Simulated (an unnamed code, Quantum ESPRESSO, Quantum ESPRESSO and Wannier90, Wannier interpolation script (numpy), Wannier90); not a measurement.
**Berry curvature and Hall response of Ni**

Aim: the intrinsic anomalous Hall and Nernst conductivities of Ni, and how far they are converged.

Calculated with Quantum ESPRESSO and Wannier90; PBE, plane waves, spinors with spin–orbit coupling; Wannier interpolation.

**What experiment says.** Anomalous Hall conductivity: -646 S/cm (counted along the magnetisation); bulk nickel, as quoted in X. Wang, D. Vanderbilt, J. R. Yates and I. Souza, arXiv:0708.0858 (2007), Table II.

Report form: the programs' logs are mostly left out.

### 1. Starting point

It takes space group Fm-3m (No. 225, cubic). Conventional cell: a = 3.524 Å, b = 3.524 Å, c = 3.524 Å, α = 90.00°, β = 90.00°, γ = 90.00°. Ni has 12 Ni at 2.49 Å nearest.

The cell is taken from the Crystallography Open Database. 

### 2. Self-consistent run

Anomalous and spin Hall currents need spin–orbit coupling here, so the states are spinors from the start. The run fixes the density and the energy scale for the windows of the Wannier step. With the coupling on, the direction of the moments lowers the symmetry and decides which components may be finite.

Starting order: parallel moments, majority spin along (0.00, 0.00, 1.00).

The input, scf.in:

```
&control
  calculation = 'scf', prefix = 'w', outdir = './tmp', pseudo_dir = './pseudo'
/
&system
  ibrav = 0, nat = 1, ntyp = 1
  ecutwfc = 66
  occupations = 'smearing', smearing = 'fd', degauss = 0.003675
  nbnd = 29
  noncolin = .true., lspinorb = .true.
  starting_magnetization(1) = 0.083, angle1(1) = 0.0000, angle2(1) = 0.0000
/
&electrons
  conv_thr = 1e-09, mixing_beta = 0.4, mixing_mode = 'plain', electron_maxstep = 100
/
CELL_PARAMETERS angstrom
 0.00000000 1.76193500 1.76193500
 1.76193500 0.00000000 1.76193500
 1.76193500 1.76193500 0.00000000
ATOMIC_SPECIES
 Ni 1.0 Ni.upf
ATOMIC_POSITIONS crystal
 Ni 0.00000000 0.00000000 0.00000000
K_POINTS automatic
 13 13 13 0 0 0
```

Launch:

```console
> OMP_NUM_THREADS=1 mpirun -n 2 pw.x -nk 2 -in scf.in > scf.out
```

The job ended after 49 s (2 MPI ranks of Arm Neoverse V2, shared host).

This step gave:

| Item | Value |
| --- | --- |
| Fermi energy | 18.46 eV |
| magnetization | 0, 0, 0.63 μB |
| absolute magnetization | 0.73 μB |

Spin moment in the sphere by atom:

| atom | x (μB) | y (μB) | z (μB) | size |
| --- | --- | --- | --- | --- |
| Ni1 | 0.000 | 0.000 | 0.669 | 0.669 |

The run ends ferromagnetic, in the typed pattern.

### 3. States along a path

A path that lies mostly off the mesh serves as the test of the interpolation.

The input, bands.in:

```
&control
  calculation = 'bands', prefix = 'w', outdir = './tmp', pseudo_dir = './pseudo', verbosity = 'low'
/
&system
  ibrav = 0, nat = 1, ntyp = 1
  ecutwfc = 66
  occupations = 'smearing', smearing = 'fd', degauss = 0.003675
  nbnd = 29
  noncolin = .true., lspinorb = .true.
  starting_magnetization(1) = 0.083, angle1(1) = 0.0000, angle2(1) = 0.0000
/
&electrons
  conv_thr = 1e-09, mixing_beta = 0.4, mixing_mode = 'plain', electron_maxstep = 100, diago_full_acc = .true.
/
CELL_PARAMETERS angstrom
 0.00000000 1.76193500 1.76193500
 1.76193500 0.00000000 1.76193500
 1.76193500 1.76193500 0.00000000
ATOMIC_SPECIES
 Ni 1.0 Ni.upf
ATOMIC_POSITIONS crystal
 Ni 0.00000000 0.00000000 0.00000000
K_POINTS crystal_b
6
 0.00000000 0.00000000 0.00000000 10
 0.50000000 0.00000000 0.50000000 10
 0.62500000 0.25000000 0.62500000 10
 0.37500000 0.37500000 0.75000000 10
 0.00000000 0.00000000 0.00000000 10
 0.50000000 0.50000000 0.50000000 10
```

Launch:

```console
> OMP_NUM_THREADS=1 mpirun -n 2 pw.x -nk 2 -in bands.in > bands.out
```

Elapsed: 9.3 s, on 2 MPI ranks.

### 4. Non-self-consistent run

This interface needs every point of a uniform mesh, without symmetry, and many empty states for the outer window.

The input, nscf.in:

```
&control
  calculation = 'nscf', prefix = 'w', outdir = './tmp', pseudo_dir = './pseudo', verbosity = 'low'
/
&system
  ibrav = 0, nat = 1, ntyp = 1
  ecutwfc = 66
  occupations = 'smearing', smearing = 'fd', degauss = 0.003675
  nbnd = 46
  noncolin = .true., lspinorb = .true.
  starting_magnetization(1) = 0.083, angle1(1) = 0.0000, angle2(1) = 0.0000
  nosym = .true., noinv = .true.
/
&electrons
  conv_thr = 1e-09, mixing_beta = 0.4, mixing_mode = 'plain', electron_maxstep = 100, diago_full_acc = .true.
/
CELL_PARAMETERS angstrom
 0.00000000 1.76193500 1.76193500
 1.76193500 0.00000000 1.76193500
 1.76193500 1.76193500 0.00000000
ATOMIC_SPECIES
 Ni 1.0 Ni.upf
ATOMIC_POSITIONS crystal
 Ni 0.00000000 0.00000000 0.00000000
K_POINTS crystal
343
 0.0000000000 0.0000000000 0.0000000000 0.00291545
 0.0000000000 0.0000000000 0.1428571429 0.00291545
 0.0000000000 0.0000000000 0.2857142857 0.00291545
 ... (the rest of the uniform mesh)
```

Launch:

```console
> OMP_NUM_THREADS=1 mpirun -n 2 pw.x -nk 2 -in nscf.in > nscf.out
```

Elapsed: 81 s, on 2 MPI ranks.

### 5. The interface to Wannier90

Overlaps between neighbouring points give spreads and the position operator; the spin matrices serve the spin current.

The input, pw2wan.in:

```
&inputpp
  outdir = './tmp', prefix = 'w', seedname = 'w'
  write_mmn = .true., write_amn = .true., write_spn = .true., spn_formatted = .true., write_uHu = .true.
/
```

Launch:

```console
> OMP_NUM_THREADS=1 mpirun -n 2 pw2wannier90.x -in pw2wan.in > pw2wannier90.out
```

Wall time 69 s (2 MPI ranks); 2.3 min of CPU time.

### 6. Wannier90

The subspace is chosen for smoothness across the zone with the frozen states kept; with no localisation steps the functions are the projections of the trial orbitals on that subspace.

The input, w.win:

```
num_wann = 18
num_bands = 38
exclude_bands = 1-8
dis_win_max = 60.22
dis_froz_max = 21.46
dis_num_iter = 100
dis_conv_tol = 1e-7
dis_mix_ratio = 0.8
num_iter = 0
conv_tol = 1e-6
conv_window = 4
num_print_cycles = 50
guiding_centres = true
spinors = true
spn_formatted = true
write_u_matrices = true
begin projections
f=0.000000,0.000000,0.000000:s;p;d
end projections
begin unit_cell_cart
ang
 0.00000000 1.76193500 1.76193500
 1.76193500 0.00000000 1.76193500
 1.76193500 1.76193500 0.00000000
end unit_cell_cart
begin atoms_frac
Ni 0.00000000 0.00000000 0.00000000
end atoms_frac
mp_grid = 7 7 7
begin kpoints
 0.0000000000 0.0000000000 0.0000000000
 0.0000000000 0.0000000000 0.1428571429
 0.0000000000 0.0000000000 0.2857142857
 ... (the rest of the uniform mesh)
end kpoints
```

Launch:

```console
> OMP_NUM_THREADS=1 mpirun -n 2 wannier90.x w > wannier90.out
```

Read from the output:

```
gauge-invariant spread : 10.49 Å²
diagonal spread        : 3.86e-5 Å²
off-diagonal spread    : 9.593 Å²
total spread           : 20.08 Å²
```

### 7. Check of the interpolation

Before any sum the model is held against the path.

The input, w.win:

```
(the same file with)
geninterp = true
```

Launch:

```console
> OMP_NUM_THREADS=1 postw90.x w > geninterp.out
```

Wannier model against the run's bands. The electronic bands at the labelled points (eV, zero at the Fermi level; # counts the bands kept):

| point | #7 | #8 | #9 | #10 | #11 | #12 |
| --- | --- | --- | --- | --- | --- | --- |
| Γ | -1.62 | -1.58 | -1.26 | -1.25 | -0.64 | -0.63 |
| halfway | -1.60 | -1.35 | -0.95 | -0.78 | -0.76 | -0.29 |
| X | -0.50 | 0.09 | 0.40 | 0.40 | 2.11 | 2.18 |
| halfway | -0.61 | -0.46 | -0.08 | 0.32 | 3.44 | 3.56 |
| U | -1.13 | -0.80 | -0.50 | 0.10 | 5.86 | 6.04 |
| halfway | -1.40 | -0.78 | -0.70 | 0.18 | 6.40 | 6.75 |
| K | -1.13 | -0.81 | -0.49 | 0.10 | 5.86 | 6.04 |
| halfway | -1.69 | -1.69 | -1.08 | -1.01 | -0.49 | 0.23 |
| Γ | -1.62 | -1.58 | -1.26 | -1.25 | -0.64 | -0.63 |
| halfway | -1.55 | -1.44 | -1.26 | -1.20 | -0.56 | -0.51 |
| L | -0.72 | -0.67 | -0.31 | -0.22 | 0.09 | 0.13 |

The same for DFT:

| point | #7 | #8 | #9 | #10 | #11 | #12 |
| --- | --- | --- | --- | --- | --- | --- |
| Γ | -1.62 | -1.58 | -1.26 | -1.25 | -0.64 | -0.63 |
| X | -0.55 | 0.04 | 0.34 | 0.34 | 2.31 | 2.38 |
| U | -1.17 | -0.81 | -0.53 | 0.09 | 5.64 | 5.83 |
| K | -1.16 | -0.82 | -0.52 | 0.09 | 5.64 | 5.83 |
| Γ | -1.62 | -1.58 | -1.26 | -1.25 | -0.64 | -0.63 |
| L | -0.63 | -0.57 | -0.42 | -0.34 | 0.18 | 0.23 |

This step gave:

```
miss along the path near the Fermi energy, r.m.s.  : 0.0258 eV
miss along the path near the Fermi energy, largest : 0.1711 eV
```

### 8. Hall conductivity by postw90

postw90 sums the same curvature point by point at zero temperature, here on a coarse mesh as a check of size and sign.

The input, w.win:

```
(the same file with)
berry = true
berry_task = ahc
berry_kmesh = 21 21 21
berry_curv_adpt_kmesh = 5
berry_curv_adpt_kmesh_thresh = 200
fermi_energy_min = 17.4624
fermi_energy_max = 19.4624
fermi_energy_step = 0.1
```

Launch:

```console
> OMP_NUM_THREADS=1 mpirun -n 2 postw90.x w > ahc.out
```

T = 0 K, mesh [21, 21, 21]. Table of anomalous Hall conductivity, xy by shift of the Fermi energy, zero at the Fermi energy typed for the model:

| shift of the Fermi energy (eV) | anomalous Hall conductivity, xy (S/cm) |
| --- | --- |
| -1.000 | -609 |
| -0.900 | -2411 |
| -0.800 | -1556 |
| -0.700 | -2179 |
| -0.600 | -1962 |
| -0.500 | -789 |
| -0.400 | -385 |
| -0.300 | -119 |
| -0.200 | 1161 |
| -0.100 | 1278 |
| 0.000 | 704 |
| 0.100 | 1490 |
| 0.200 | 1408 |
| 0.300 | 713 |
| 0.400 | 331 |
| 0.500 | 214 |
| 0.600 | 189 |
| 0.700 | 175 |
| 0.800 | 121 |
| 0.900 | 112 |
| 1.000 | 101 |

The scan is centred on the Fermi energy typed for the model. At zero temperature and on this coarse mesh it is a rough check: at zero shift it gives (-2, -2, 704) S/cm, and the dense sum at 100 K, made further on, gives (0, 0, 2277). The two lie far apart, so the check confirms nothing.

### 9. Orbital magnetisation by postw90

The orbital magnetisation comes from the same model with one more set of matrix elements.

The input, w.win:

```
(the same file with)
berry = true
berry_task = morb
berry_kmesh = 28 28 28
fermi_energy = 18.4624
```

Launch:

```console
> OMP_NUM_THREADS=1 mpirun -n 2 postw90.x w > morb.out
```

M_orb = (0.0000, 0.0000, -0.0579) μB a cell, in postw90's sign (it counts the electron's negative charge, so orbital angular momentum parallel to the spin gives a negative number along the spin axis). The atom-centred orbital moment of the model is 0.055 μB; the modern theory also counts itinerant currents.

### 10. Berry-phase sums

Now the model is summed over the zone. Several meshes show the convergence; the finer ones use the symmetry of the state to skip equivalent points.

A script takes Wannier90's subspace and gauge as they are, with no iterations of its own, and reads the exact spin matrices. Pairs of states closer than 0.02 eV are damped in the spin and orbital sums (the key broadening serves the optics alone). Meshes are rounded to multiples of the Wannier mesh, and the results are averaged over the point group, which imposes its zeros and equalities. Vectors are given as (σ_yz, σ_zx, σ_xy). The axis is that of the majority spin, which the programs print as a positive magnetization (up less down electrons); the magnetic moment of electrons points against their spin, so papers that count along it give the other sign.

The input, berry.in:

```
seed = w
model = wannier90
reduce_mesh = true
fermi_energy = 18.46237
temperature = 100
threads = 2
electrons = 10
moments = 0.000 0.000 0.669
meshes = 35 35 35  70 70 70  105 105 105
outer_window = 9.17 60.22
frozen_window = 9.17 21.46
broadening = 0.1
plane = -0.5 -0.5 -0.0  1 0 0  0 1 0
plane_points = 61
node_window = 0.2
node_mesh = 14
```

Launch:

```console
> python berry.py berry.in
```

It took 60 s on 2 threads; peak memory 0.39 GiB; 1.8 min of CPU time.

The model follows the run's bands within 1.5 eV of the Fermi energy to 26 meV r.m.s. and 171 meV at worst, inside the 50 and 400 meV that were set as limits.

On the meshes from coarse to fine the Hall conductivity along the spin axis at 100 K reads 2247, 3119 and 2277 S/cm. The last step changes it by about 37 %, so the sum is not converged.

On the meshes from coarse to fine the spin Hall component z:xy at 100 K reads 1333, 1614 and 1316 (hbar/e) S/cm. The last step changes it by about 23 %, so the sum is not converged.

T = 100 K, mesh [105, 105, 105]. Anomalous Hall conductivity, xy against shift of the Fermi energy, zero at the neutral filling:

| shift of the Fermi energy (eV) | anomalous Hall conductivity, xy (S/cm) |
| --- | --- |
| -1.50 | -1454 |
| -1.40 | -1244 |
| -1.30 | -185 |
| -1.20 | -516 |
| -1.10 | -903 |
| -1.00 | -1158 |
| -0.90 | -1488 |
| -0.80 | -2708 |
| -0.65 | -2848 |
| -0.55 | -1328 |
| -0.45 | -511 |
| -0.35 | -179 |
| -0.25 | 178 |
| -0.15 | 888 |
| -0.05 | 2255 |
| 0.00 | 2277 |
| 0.05 | 1820 |
| 0.15 | 1538 |
| 0.25 | 933 |
| 0.35 | 570 |
| 0.45 | 291 |
| 0.55 | 218 |
| 0.65 | 172 |
| 0.80 | 126 |
| 0.90 | 104 |
| 1.00 | 88.4 |
| 1.10 | 76.1 |
| 1.20 | 66 |
| 1.30 | 58 |
| 1.40 | 51 |
| 1.50 | 44.5 |

T = 100 K, mesh [105, 105, 105]. The spin Hall conductivity, z:xy by shift of the Fermi energy, zero at the neutral filling:

shift of the Fermi energy (eV), spin Hall conductivity, z:xy ((hbar/e) S/cm) and a bar from the least value:
```
    -1.50       -859 
    -1.40       -528 ####
    -1.35       -482 #####
    -1.25       -386 ######
    -1.20       -266 #######
    -1.10       -271 #######
    -1.00       -106 #########
    -0.95         51 ###########
    -0.85        577 ##################
    -0.75       1545 ##############################
    -0.70       1184 ##########################
    -0.60        554 ##################
    -0.55        451 ################
    -0.45        305 ###############
    -0.35        342 ###############
    -0.30        386 ################
    -0.20        559 ##################
    -0.10        926 ######################
    -0.05       1295 ###########################
     0.00       1316 ###########################
     0.05       1191 ##########################
     0.10       1223 ##########################
     0.20        784 #####################
     0.30        519 #################
     0.35        418 ################
     0.45        264 ##############
     0.55        216 #############
     0.60        198 #############
     0.70        169 #############
     0.75        157 #############
     0.85        138 ############
     0.95        122 ############
     1.00        116 ############
     1.10        104 ############
     1.20         95 ############
     1.25         90 ############
     1.35         82 ############
     1.40         79 ############
     1.50         73 ############
```

Sign(Ω) log10(1 + |Ω|/Å²), Ω along z of the filled states over k along [1.0, 0.0, 0.0] and k along [0.0, 1.0, 0.0].

Values, 12 rows by 16 columns, each cell a mean:
```
-0.40 -0.58 -0.11  0.00  0.03  0.07  0.21  0.77  0.18  0.09  0.08  0.06  0.01 -0.30 -0.94 -0.22
-0.30 -0.12 -0.03  0.00  0.00  0.01  0.04 -0.07  0.36  0.13  0.05 -0.01 -0.42 -0.88 -1.42 -0.67
-0.01 -0.01  0.00  0.00  0.01  0.00 -0.08 -0.02  0.00  0.00  0.00  0.00  0.00 -0.48 -0.21 -0.01
 0.03  0.02  0.00  0.01  0.00 -0.03 -0.01  0.00  0.00  0.00  0.00  0.00  0.00  0.00  0.03  0.05
 0.10  0.07  0.02 -0.05 -0.02  0.00  0.00  0.00  0.00  0.00  0.00  0.00  0.00  0.13  0.08  0.08
 0.63  0.31 -0.15 -0.02  0.00  0.00  0.00  0.00  0.00  0.00  0.00  0.00  0.00  0.07  0.29  0.21
 0.21  0.29  0.07  0.00  0.00  0.00  0.00  0.00  0.00  0.00  0.00  0.00 -0.02 -0.15  0.31  0.63
 0.08  0.08  0.13  0.00  0.00  0.00  0.00  0.00  0.00  0.00  0.00 -0.02 -0.05  0.02  0.07  0.10
 0.05  0.03  0.00  0.00  0.00  0.00  0.00  0.00  0.00 -0.01 -0.03  0.00  0.01  0.00  0.02  0.03
-0.01 -0.21 -0.48  0.00  0.00  0.00  0.00  0.00 -0.02 -0.08  0.00  0.01  0.00  0.00 -0.01 -0.01
-0.67 -1.42 -0.88 -0.42 -0.01  0.05  0.13  0.36 -0.07  0.04  0.01  0.00  0.00 -0.03 -0.12 -0.30
-0.22 -0.94 -0.30  0.01  0.06  0.08  0.09  0.18  0.77  0.21  0.07  0.03  0.00 -0.11 -0.58 -0.40
```
Columns: k along [1.0, 0.0, 0.0] from -0.5 to 0.5; rows upwards: k along [0.0, 1.0, 0.0] from -0.5 to 0.5.

Touching points found near the Fermi energy:

| k1 | k2 | k3 | lower band of the model | E - EF (eV) | Chern number (0: line or unresolved) |
| --- | --- | --- | --- | --- | --- |
| 0.0989 | 0.0989 | -0.2736 | 11 | 0.021 | 0 |
| 0.4669 | 0.4677 | -0.0653 | 8 | 0.048 | 0 |
| -0.0989 | -0.0989 | 0.2736 | 11 | 0.021 | 0 |
| 0.4651 | 0.4697 | -0.0652 | 8 | 0.048 | 0 |
| -0.3555 | -0.3555 | 0 | 11 | -0.092 | -1 |
| 0.3725 | 0.3725 | 0.2736 | 11 | 0.021 | 0 |
| -0.3725 | -0.3725 | -0.2736 | 11 | 0.021 | 0 |
| 0.3555 | 0.3555 | 0 | 11 | -0.092 | 1 |
| -0.3725 | -0.0989 | 0 | 11 | 0.021 | 0 |
| -0.0989 | -0.3725 | 0 | 11 | 0.021 | 0 |
| 0.3792 | 0.3792 | 0 | 10 | 0.041 | 2 |
| 0.0989 | 0.3725 | 0 | 11 | 0.021 | 0 |
| 0.3725 | 0.0989 | 0 | 11 | 0.021 | 0 |
| 0.4524 | -0.0476 | -0.5 | 8 | 0.03 | -1 |
| -0.0476 | 0.4524 | -0.5 | 8 | 0.03 | -1 |
| 0.4668 | -0.4678 | -0.001 | 8 | 0.048 | 0 |
| -0.4678 | 0.4668 | -0.001 | 8 | 0.048 | 0 |
| -0.4524 | 0.0476 | 0.5 | 8 | 0.03 | 1 |
| 0.0476 | -0.4524 | 0.5 | 8 | 0.03 | 1 |
| -0.3694 | -0.3694 | 0 | 10 | -0.072 | 2 |
| -0.0515 | 0.3565 | 0.3051 | 9 | -0.176 | 0 |
| 0.3565 | -0.0515 | 0.3051 | 9 | -0.176 | 0 |
| -0.4831 | -0.4577 | 0.0592 | 8 | 0.049 | 0 |
| -0.3752 | -0.0043 | -0.3794 | 8 | -0.128 | 0 |
| -0.0043 | -0.3752 | -0.3794 | 8 | -0.128 | 0 |

### 11. Spin Hall conductivity by postw90

postw90 gives one component by its own formula, as a check of size and sign.

The input, w.win:

```
(the same file with)
berry = true
berry_task = shc
shc_method = qiao
berry_kmesh = 21 21 21
shc_alpha = 1
shc_beta = 2
shc_gamma = 3
kubo_adpt_smr = false
kubo_smr_fixed_en_width = 0.05
fermi_energy_min = 17.4624
fermi_energy_max = 19.4624
fermi_energy_step = 0.1
```

Launch:

```console
> OMP_NUM_THREADS=1 mpirun -n 2 postw90.x w > shc.out
```

T = 0 K, mesh [21, 21, 21]. Spin Hall conductivity, z:xy against shift of the Fermi energy, zero at the Fermi energy typed for the model:

| shift of the Fermi energy (eV) | spin Hall conductivity, z:xy ((hbar/e) S/cm) |
| --- | --- |
| -1.000 | -36.1 |
| -0.900 | 510 |
| -0.800 | 857 |
| -0.700 | 755 |
| -0.600 | 470 |
| -0.500 | 469 |
| -0.400 | 101 |
| -0.300 | 287 |
| -0.200 | 683 |
| -0.100 | 824 |
| 0.000 | 541 |
| 0.100 | 1473 |
| 0.200 | 1116 |
| 0.300 | 466 |
| 0.400 | 270 |
| 0.500 | 198 |
| 0.600 | 173 |
| 0.700 | 161 |
| 0.800 | 121 |
| 0.900 | 113 |
| 1.000 | 101 |

The scan is centred on the Fermi energy typed for the model. At zero temperature and on this coarse mesh it is a rough check: at zero shift it gives 541, and the dense sum at 100 K gave 1316 for this component. The two also damp close pairs of states differently (0.05 and 0.02 eV), which matters where spin–orbit splittings are that small.

### 12. Results

```yaml
state: ferromagnetic
anomalous_hall_conductivity_at_100_k_yz_zx_xy: 0, 0, 2277 S/cm
anomalous_nernst_conductivity_at_100_k: 0, 0, 2.6 A/(m K), in doubt
spin_hall_conductivity_z_xy_spin_current_field_at_100_k: 1316 (hbar/e) S/cm
wannier_functions: 18, miss along the path 26 meV r.m.s. near the Fermi energy
```

What this shows: At 100 K the intrinsic Hall conductivity along the spin axis is 2277 S/cm (in doubt, see below). The spin Hall conductivity z:xy is 1316 (hbar/e) S/cm (in doubt, see below). Within ±1.0 eV this spin Hall component is largest in size, about 1545, with the Fermi energy shifted by -0.75 eV; away from zero shift the mesh wasn't checked. In doubt: the Hall value (not converged in the mesh), the Nernst value (on a common mesh the model from a second program gives 0.595 against 2.56 for one component) and the spin Hall value (not converged in the mesh). A shift of the Fermi energy by ±0.1 eV moves the largest component between 1427 and 2277 S/cm. The curvature is concentrated in small spots (up to 1980 Å² on the map), which is why the sums need dense meshes. The search found 8 touching points with a Chern number within 0.2 eV of the Fermi energy; their charges sum to +4, so the list is not whole. In the results only the spin Hall component with the spin along the moments is given; where spin–orbit splittings are small, it also hangs on the damping of close pairs (0.02 eV here). Only the intrinsic part is computed; wherever there are carriers, scattering adds side-jump and skew parts of either sign. The typed magnetic state was kept.

Computed beside measured (counted along the magnetisation):

| run | computed (S/cm) | measured | ratio |
| --- | --- | --- | --- |
| PBE | -2277 | -646 | 3.52 |

How well it matches: The last run gives 3.52 of the measured value, a clear miss. The cited paper computes -2203 S/cm itself, close to the value here, so the miss is not peculiar to this run. The direction of the moments in the measurement isn't matched here. Measured values hold side-jump and skew-scattering parts, disorder and temperature, and differ between samples; the intrinsic part is sensitive to where the functional puts states near the Fermi energy.

[Logs and program files are shortened in this print: banners, set-up blocks, solver, clock and traceback lines can be left out without a mark of their own.]

[Logs are printed without paths, hosts, clocks, repeated set-up lines and the standing remarks that a program may print on its own settings, such as how far it seeks lower states.]

[Hosts, paths, dates, database ids (printed as entryN), source tags and the programs' standing remarks are cut or masked in the printed files.]

[Where a cell is said to come from a database of computed structures, the database is the Materials Project.]

[Lattice constants of own cells that a recipe calls measured were typed without a cited source.]

[This study's Quantum ESPRESSO runs used version 7.5.]
